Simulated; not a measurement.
# The vacancy V_F in LiF (Fm-3m) at charge +1, part 2 of 2

How does the lattice of LiF (Fm-3m) respond to V_F at charge +1, and which states lie at the filling edge? The model is a cell of 54 host atoms with 1 F taken out.

Plane-wave PAW DFT, PBEsol and HSE06; relaxation and single points of a defect supercell at fixed charge in a uniform background.

So far: The structure; Geometry, PBEsol.

## 3. Geometry, HSE06

Level of this step: plane-wave PAW DFT, HSE06; relaxation of all atoms of a supercell at fixed charge in a uniform background; PAW set soft_1.

A change of functional changes the forces, most of all where a carrier localises, so the structure is relaxed again under HSE06.

The sampling is now the zone centre alone.

File qp1.hrelax/input.yaml:

```yaml
crystal:
  checkpoint: "../qp1.relax.run"
  host: checkpoint
total_charge: 1
basis:
  ecutwfc: 420
  xc_grid: 2
hamiltonian:
  xc: hse06
  pseudopotentials: { kind: paw, paw: { folder: soft_1 } }
kpoints:
  mp_grid: { grid: [1, 1, 1] }
scf:
  occupations: { method: fixed }
  max_iter: 60
output:
  forces: true
  charged_corrections:
    epsilon: 2.09
    static_epsilon: 9.46
    defect_position: [0.5, 0.5, 0.5]
relax:
  f_tol: 0.03
  max_steps: 40
  escape_saddle: false
checkpoint:
  read: "../qp1.relax.run"
  write: "../qp1.hrelax.run"
  compress: false
  write_wavefunctions: true
  write_every: 100000
```

Command:

```bash
dft run input.yaml --threads 4 --pin off --max-ram 14131MiB --backend cpu --events-out ev --progress --plain --runs-dir out
```

Numbers of over 12 decimals in the logs are rounded to 6 here.

What it wrote:

```text
[...]
Warning: checkpoint.read: hamiltonian.xc differs: saved pbesol, current hse06; the SCF iterates under this deck's functional from the saved state
crystal.checkpoint: the structure is that of <dir>, a `relax` run, at its step 4: its result, under pbesol at a charge of 1 e; 53 atoms read, 0 with a starting moment; this deck's functional is hse06; crystal.structure_sha256 for this input is
exact exchange: scf.exx.singularity resolves to wigner_seitz, which cuts the screened interaction at the faces of the exchange supercell's Wigner-Seitz cell, so that each pair interacts once, at the shortest of its separations (the periodic images that this [...]
[...]
davidson cushion auto → on  (no smearing: the cushion is to keep the highest requested band from converging to the state above it; pin scf.eigensolver.cushion to override)
Crystal: 53 atoms, lattice volume = 434.138 Å³
Basis set: ecut = 420 eV, 8441 PW (Γ), exchange–correlation on 120×120×120 points (8 copies of the dense FFT grid, shifted against one another)
Bands: 184, of which v1, the nominal top of the filled ones, is band 131 counted from 1 (130 counted from 0)
Symmetry: 1 space group operations
[...]
k-points: 1
[...]
iter 1 solved again at ethr=2.22e-4 eV; its pass at ethr=1.00e-1 eV (dr2=5.82e-1 eV) is discarded
[...]
SCF iter   7: F=-26630.727420 eV  HF=-26630.727420 eV  |F-HF|=1.78e-8  |Δ(HF+E_count)|=   4.93e-7  Δρ=2.81e-6  dr2=1.39e-8  ethr=1.46e-10  ⟨swp⟩=5.0  Hψ=576  notcnv=0
SCF 1 converged in 7 iterations: F = -26630.727420 eV  dr2 = 1.39e-8
[...]
Exchange kernel: α = 0.2500, screened, ω = 0.2079 Å⁻¹, Wigner–Seitz truncation, v(0) = 756.1773 eV·Å³, q-mesh 1×1×1, nearest image of the exchange supercell L = 8.50 Å, pair-density grid 36×36×36, without the augmentation charges, whose exchange is taken in [...]
Frozen-core exchange: fock
[...]
SCF iter   7: F=-26629.506215 eV  HF=-26629.506272 eV  |F-HF|=5.67e-5  |Δ(HF+E_count)|=   7.98e-5  Δρ=2.13e-5  dr2=5.35e-6  ethr=5.63e-9  ⟨swp⟩=4.0  Hψ=650  notcnv=0
SCF 2 stopped early in 7 iterations: F = -26629.506215 eV  dr2 = 5.35e-6
  Residual-converged pass: ⟨swp⟩=2.0  Hψ=352  notcnv=0  max |occ|·‖R‖ = 5.5e-6 eV (tolerance 6.7e-6 eV)  dr2=5.35e-6  dr2_onsite=1.01e-7  max |Δocc| = 0.0e0
hybrid outer 1: dexx = +6.126e-2 eV, tail = 1.13e-4 eV
SCF iter   1: F=—  HF=-26629.507920 eV  |F-HF|=—  |Δ(HF+E_count)|=         —  Δρ=4.96e-5  dr2=7.52e-6  ethr=2.16e-7  ⟨swp⟩=3.0  Hψ=479  notcnv=0
[...]
SCF iter   4: F=-26629.507920 eV  HF=-26629.507920 eV  |F-HF|=6.40e-10  |Δ(HF+E_count)|=   1.77e-8  Δρ=5.90e-7  dr2=8.84e-10  ethr=3.79e-11  ⟨swp⟩=3.0  Hψ=530  notcnv=0
SCF 3 converged in 4 iterations: F = -26629.507920 eV  dr2 = 8.84e-10
[...]
hybrid outer 2: dexx = +1.159e-6 eV, tail = 2.95e-8 eV, Δε = 6.20e-4 eV (about 1.04e-5 eV left of the loop's levels), ΔF = 9.42e-4 eV/Å (tail 1.86e-4)
relax step   1: F+E_penalty+E_count = -26629.50792031 eV  Δ(F+E_penalty+E_count) = +0.000e0 eV  max|allowed force component| = 4.570e-2 eV/Å  Δτ_max = 0.0000 Å  (18 SCF iters, accepted)
[...]
SCF iter   6: F=-26629.508505 eV  HF=-26629.508505 eV  |F-HF|=1.52e-7  |Δ(HF+E_count)|=   3.77e-7  Δρ=3.35e-6  dr2=6.78e-8  ethr=1.08e-11  ⟨swp⟩=3.0  Hψ=957  notcnv=0
SCF 4 converged in 6 iterations: F = -26629.508505 eV  dr2 = 6.78e-8
[...]
hybrid outer 1: dexx = +7.935e-4 eV, tail = 9.74e-7 eV
SCF iter   1: F=—  HF=-26629.508485 eV  |F-HF|=—  |Δ(HF+E_count)|=         —  Δρ=3.04e-6  dr2=4.74e-8  ethr=1.86e-9  ⟨swp⟩=3.0  Hψ=467  notcnv=0
SCF iter   2: F=-26629.508485 eV  HF=-26629.508485 eV  |F-HF|=5.20e-10  |Δ(HF+E_count)|=   1.63e-8  Δρ=1.43e-6  dr2=3.91e-9  ethr=1.72e-11  ⟨swp⟩=4.0  Hψ=549  notcnv=0
SCF 5 converged in 2 iterations: F = -26629.508485 eV  dr2 = 3.91e-9
[...]
relax step   2: F+E_penalty+E_count = -26629.50848459 eV  Δ(F+E_penalty+E_count) = -5.643e-4 eV  max|allowed force component| = 2.419e-2 eV/Å  Δτ_max = 0.0024 Å  (8 SCF iters, accepted)
hybrid SCF converged: 2 outer / 8 inner (+0 warm-up), last move |dexx| = 1.56e-8 eV, tail = 8.90e-9 eV
Stability not checked: this state was not tested for a lower state beside it, because the functional holds exact exchange (a hybrid, or Hartree-Fock), whose exchange loop this test does not read (fock_operator; see scf.lower_state_search)
Free energy (F): -26629.508485 eV
[...]
Internal energy: -26629.508485 eV  (E = F + TS)
E sigma→0 (E₀):  -26629.508485 eV
Fermi energy:    -0.775217 eV
[...]
--- Forces (eV/Å), atoms counted from 1 ---
  atom   1  Li     0.00036014    -0.00019808    -0.00036188
  atom   2  F     -0.00102094    -0.00114255    -0.00075580
  [... 7 atoms left out ...]
  atom  10  F     -0.00018824     0.00345288     0.00383509
  [... 5 atoms left out ...]
  atom  16  F     -0.00481624     0.00456425     0.00026613
  [... 9 atoms left out ...]
  atom  26  F      0.00337944     0.00383135     0.00033702
  [... 1 atom left out ...]
  atom  28  Li     0.00114916     0.00031240    -0.02361988
  [... 2 atoms left out ...]
  atom  31  F     -0.00004336     0.00452560    -0.00474125
  atom  32  Li    -0.00001337    -0.02380044     0.00089715
  [... 1 atom left out ...]
  atom  34  Li     0.02369034     0.00001801    -0.00059505
  [... 9 atoms left out ...]
  atom  44  Li    -0.02396239    -0.00009101     0.00099416
  [... 1 atom left out ...]
  atom  46  Li     0.00038634     0.02419035    -0.00005867
  [... 3 atoms left out ...]
  atom  50  Li    -0.00030017    -0.00037599     0.02349759
  [... 3 atoms left out ...]
  max |Σ_I F_I| component: 1.32e-4 eV/Å
--- Charged-cell corrections in eV (Makov–Payne, q = +1.000 e, ε = 9.460) ---
[...]
E_corr1          = +0.290309  (monopole, q²α_M/2εL)
[...]
--- Band table (eV) ---
[...]
guard bands above this table: 17 of the run's 184 bands. The solve was not asked for them (output.publish_guard_bands: true or output.eigenvalues: true publishes all)
--- Relaxed structure (2 steps of the walk, 2 accepted, 0 SCFs on fresh bases) ---
  F+E_penalty+E_count = -26629.50848459 eV   max|allowed force component| = 2.419e-2 eV/Å
  atoms:
    - { symbol: Li, position: [0.000292, -0.000600, 0.000923] }
    - { symbol: F, position: [0.166602, 0.165729, 0.167287] }
    [... 7 atoms left out ...]
    - { symbol: F, position: [0.173919, 0.499395, 0.500971] }
    [... 5 atoms left out ...]
    - { symbol: F, position: [0.173869, 0.825771, 0.500956] }
    [... 9 atoms left out ...]
    - { symbol: F, position: [0.500240, 0.499406, 0.174617] }
    [... 1 atom left out ...]
    - { symbol: Li, position: [0.316809, 0.315896, 0.684389] }
    [... 2 atoms left out ...]
    - { symbol: F, position: [0.500258, 0.825784, 0.174552] }
    - { symbol: Li, position: [0.316769, 0.682844, 0.317513] }
    [... 1 atom left out ...]
    - { symbol: Li, position: [0.316803, 0.682879, 0.684381] }
    [... 9 atoms left out ...]
    - { symbol: Li, position: [0.683699, 0.315913, 0.317516] }
    [... 1 atom left out ...]
    - { symbol: Li, position: [0.683724, 0.315931, 0.684375] }
    [... 3 atoms left out ...]
    - { symbol: Li, position: [0.683734, 0.682871, 0.317463] }
    [... 3 atoms left out ...]
```

It took 49 s on 4 threads of Arm Neoverse V1, shared host; peak memory 0.93 GiB.

No atom moved by 0.005 Å in the relaxation.

The largest force component ends at 0.0242 eV/Å, within the tolerance of 0.03 eV/Å. The energy fell by 0.00 eV.

The atoms nearest to the centre after the run:

```tsv
atom	distance (Å)
Li32	2.198
Li44	2.203
Li50	2.203
Li34	2.207
Li28	2.207
Li46	2.212
F26	2.767
F31	2.767
F10	2.770
F16	2.770
F43	2.771
F33	2.773
F22	2.774
F45	2.777
F12	2.777
F39	2.778
```

## 4. Levels and charges at this geometry

This run also reports how far each state near the gap is spread.

File qp1.hyb/input.yaml:

```yaml
crystal:
  checkpoint: "../qp1.hrelax.run"
  host: checkpoint
total_charge: 1
basis:
  ecutwfc: 420
  xc_grid: 2
hamiltonian:
  xc: hse06
  pseudopotentials: { kind: paw, paw: { folder: soft_1 } }
kpoints:
  mp_grid: { grid: [1, 1, 1] }
scf:
  occupations: { method: fixed }
  max_iter: 60
output:
  forces: true
  charged_corrections:
    epsilon: 2.09
    static_epsilon: 9.46
    defect_position: [0.5, 0.5, 0.5]
  eigenvalues: true
  eigenstates: { localisation: true }
  populations: true
checkpoint:
  read: "../qp1.hrelax.run"
  write: "../qp1.hyb.run"
  compress: false
  write_wavefunctions: false
  write_every: 100000
```

What it wrote:

```text
[...]
Crystal: 53 atoms, lattice volume = 434.138 Å³
Basis set: ecut = 420 eV, 8441 PW (Γ), exchange–correlation on 120×120×120 points (8 copies of the dense FFT grid, shifted against one another)
Bands: 184, of which v1, the nominal top of the filled ones, is band 131 counted from 1 (130 counted from 0)
Symmetry: 1 space group operations
[...]
k-points: 1
[...]
Stability of the state it starts from, as read at its close in the unpolarized treatment: not read, because the functional holds exact exchange (a hybrid, or Hartree-Fock), whose exchange loop this test does not read (fock_operator)
[...]
Frozen-core exchange: fock
[...]
SCF iter   2: F=-26629.508485 eV  HF=-26629.508485 eV  |F-HF|=1.09e-10  |Δ(HF+E_count)|=  3.20e-10  Δρ=7.41e-7  dr2=6.28e-10  ethr=4.04e-12 (applied; sched 1.12e-12)  ⟨swp⟩=3.0  Hψ=416  notcnv=0
SCF 1 converged in 2 iterations: F = -26629.508485 eV  dr2 = 6.28e-10
[...]
[... 3 atoms left out ...]
  atom  50  Li    -0.00030002    -0.00037552     0.02349519
  [... 3 atoms left out ...]
  max |Σ_I F_I| component: 1.48e-5 eV/Å
--- Charged-cell corrections in eV (Makov–Payne, q = +1.000 e, ε = 2.090 of the electrons, 9.460 with the ions) ---
[...]
E_corr1          = +1.314032  (monopole, q²α_M/2εL)
  F Makov-Payne    = n/a  (the rows are of the electrons' constant alone; dft place-levels tells what screens the charge)
[...]
--- Band table (eV) ---
[...]
--- Löwdin populations: 53 sites ---
  site symbol       q [e]
     0     Li      2.2037
     1      F      7.7396
  [... 7 atoms left out ...]
     9      F      7.7379
  [... 5 atoms left out ...]
    15      F      7.7379
  [... 9 atoms left out ...]
    25      F      7.7379
  [... 1 atom left out ...]
    27     Li      2.1935
  [... 2 atoms left out ...]
    30      F      7.7379
    31     Li      2.1935
  [... 1 atom left out ...]
    33     Li      2.1935
  [... 9 atoms left out ...]
    43     Li      2.1935
  [... 1 atom left out ...]
    45     Li      2.1935
  [... 3 atoms left out ...]
    49     Li      2.1935
  [... 3 atoms left out ...]
  spilling = 0.004860 (of n_electrons = 262.000000)
[key lines of the parts left out:]
Free energy (F): -26629.508485 eV
Fermi energy:    -0.775220 eV
```

The job ended after 21 s (4 threads; peak memory 0.94 GiB).

From eigenstates.tsv, first k-point; energies on the run's zero. The participation number counts the atoms that a state is spread over, of 53; bands count from 0.

```tsv
spin	band	energy (eV)	occupation	participation	largest share on	share
both	125	-0.884	2.00	13.5	F2	0.14
both	126	-0.883	2.00	13.8	F4	0.13
both	127	-0.883	2.00	14.1	F8	0.13
both	128	-0.775	2.00	26.1	F2	0.06
both	129	-0.775	2.00	26.2	F4	0.06
both	130	-0.775	2.00	26.2	F47	0.06
both	131	8.627	0.00	12.8	Li28	0.11
both	132	11.287	0.00	49.8	Li1	0.03
both	133	12.367	0.00	39.3	F16	0.04
both	134	12.367	0.00	42.5	F47	0.04
both	135	12.367	0.00	39.9	F43	0.04
```

Under HSE06 at the zone centre alone, the highest filled state is spread over 26 of 53 atoms, and the lowest empty one, 9.40 eV above it, is spread over 13 of 53 atoms.

Valence electrons by atom (Löwdin), nearest atoms first, with the excess over far atoms of the same element, which can also hold differences between inequivalent host sites (the log counts sites from 0):

```tsv
atom	distance from the centre (Å)	electrons	excess
Li32	2.20	2.193	-0.012
Li44	2.20	2.193	-0.012
Li50	2.20	2.194	-0.012
Li34	2.21	2.193	-0.012
Li28	2.21	2.194	-0.012
Li46	2.21	2.194	-0.012
F26	2.77	7.738	-0.003
F31	2.77	7.738	-0.003
```

## 5. Single point on the relaxed structure

The energy is taken again at one point at (¼, ¼, ¼), on the same structure.

The sampling is now one point at (¼, ¼, ¼).

qp1.hybq/input.yaml, as its differences from qp1.hyb/input.yaml of step 4:

```diff
@@ -11,3 +11,3 @@
 kpoints:
-  mp_grid: { grid: [1, 1, 1] }
+  mp_grid: { grid: [1, 1, 1], shift: [0.25, 0.25, 0.25] }
 scf:
@@ -22,7 +22,5 @@
   eigenvalues: true
-  eigenstates: { localisation: true }
-  populations: true
 checkpoint:
   read: "../qp1.hrelax.run"
-  write: "../qp1.hyb.run"
+  write: "../qp1.hybq.run"
   compress: false
```

What it wrote:

```text
[...]
Warning: kpoints.mp_grid.shift: disabling space-group detection — at a shift other than 0 and half a step a hybrid functional's run that is held to the crystal's symmetry can end above its lowest state, and by default nothing tells of it, so the full k-mesh [...]
[...]
Crystal: 53 atoms, lattice volume = 434.138 Å³
Basis set: ecut = 420 eV, 8441 PW (Γ), exchange–correlation on 120×120×120 points (8 copies of the dense FFT grid, shifted against one another)
Bands: 184, of which v1, the nominal top of the filled ones, is band 131 counted from 1 (130 counted from 0)
Symmetry: 1 space group operations
k-points: 1
[...]
SCF iter   4: F=-26630.986628 eV  HF=-26630.986913 eV  |F-HF|=2.86e-4  |Δ(HF+E_count)|=   1.55e-3  Δρ=6.25e-4  dr2=8.86e-4  ethr=3.22e-6  ⟨swp⟩=3.0  Hψ=409  notcnv=0
SCF 1 stopped early in 4 iterations: F = -26630.986628 eV  dr2 = 8.86e-4
[...]
Frozen-core exchange: fock
[...]
--- Forces (eV/Å), atoms counted from 1 ---
  atom   1  Li     0.00036580    -0.00019615    -0.00036278
  atom   2  F     -0.00099007    -0.00109827    -0.00072883
  [... 7 atoms left out ...]
  atom  10  F     -0.00035348     0.00270379     0.00305496
  [... 5 atoms left out ...]
  atom  16  F     -0.00099007     0.00076596     0.00027549
  [... 9 atoms left out ...]
  atom  26  F      0.00267643     0.00309786     0.00015631
  [... 1 atom left out ...]
  atom  28  Li    -0.00051944    -0.00136912    -0.01891365
  [... 2 atoms left out ...]
  atom  31  F     -0.00005155     0.00077253    -0.00095769
  atom  32  Li    -0.00168729    -0.01909068    -0.00078090
  [... 1 atom left out ...]
  atom  34  Li     0.01898446     0.00169490     0.00107645
  [... 9 atoms left out ...]
  atom  44  Li    -0.01925277    -0.00176478    -0.00068558
  [... 1 atom left out ...]
  atom  46  Li     0.00206196     0.01948049     0.00161843
  [... 3 atoms left out ...]
  atom  50  Li     0.00137941     0.00130039     0.01878986
  [... 3 atoms left out ...]
  max |Σ_I F_I| component: 2.94e-5 eV/Å
[...]
E_corr1          = +1.314032  (monopole, q²α_M/2εL)
[...]
--- Band table (eV) ---
[...]
[key lines of the parts left out:]
Free energy (F): -26629.726175 eV
Fermi energy:    -0.802062 eV
```

Wall time 74 s (4 threads); peak memory 1.1 GiB; 4.3 min of CPU time.

Under HSE06 at one point at (¼, ¼, ¼) the largest force component on this structure is 0.02 eV/Å. Filled and empty levels lie 9.52 eV apart.

From the caveats of place-levels on the HSE06 run of this state at one point at (¼, ¼, ¼), each cut to its opening words:

- charge +1: how wide its charge is, is not read beside other atoms or cores, and a band state would take no correction
- charge +1: its alignment with the host at atomic sites is doubtful: the cell is too small to show whether the defect's potential has decayed: take a larger one

## 6. What came out

```
charge                                                                 : +1
total moment                                                           : none, the run has no spin polarisation
energy gained in the first finished relaxation of this state as set up : 1.48 eV, from the randomly displaced start
largest displacement from the ideal sites (HSE06)                      : 0.20 Å, counted against the far atoms
atoms nearest to the centre (HSE06)                                    : Li 2.20, Li 2.20, Li 2.20, Li 2.21, Li 2.21, Li 2.21 Å
correction by place-levels, image charge and alignment (HSE06)         : 0.12 eV
highest filled state at the first k-point                              : spread over 26 of 53 atoms
lowest empty state at the first k-point                                : 9.40 eV above it, spread over 13 of 53 atoms
```

At charge +1 the cell relaxes by 1.48 eV from its start (a figure that depends in part on that start) in its first finished relaxation; after the last one (HSE06) atoms stand up to 0.20 Å from the ideal sites; at the first k-point the highest filled state is spread over 26 of 53 atoms and the lowest empty one lies 9.40 eV above it. place-levels (HSE06) holds charge +1 at 0 μB, and puts (+1/0) at 7.62 eV above the valence top, with a gap of 11.55 eV. The energy fell by 1.478 eV from the randomly displaced start; against the sites as typed, Li50 ends farthest off, by 0.20 Å, once the mean shift is taken out. Limits: one k-point off the zone centre stands for the whole zone; the images are only 8.5 Å apart.

[Logs are printed without paths, hosts, clocks, repeated set-up lines and the standing remarks that a program may print on its own settings, such as how far it seeks lower states.]

[Hosts, paths, dates, database ids (printed as entryN), source tags and the programs' standing remarks are cut or masked in the printed files.]

[A defect's name tells the site on which it was built; relaxed atoms can leave that site.]

[For some hosts the program warned that the k-mesh of the response run may be too coarse for force constants and the static dielectric constant; such warnings are not shown here.]
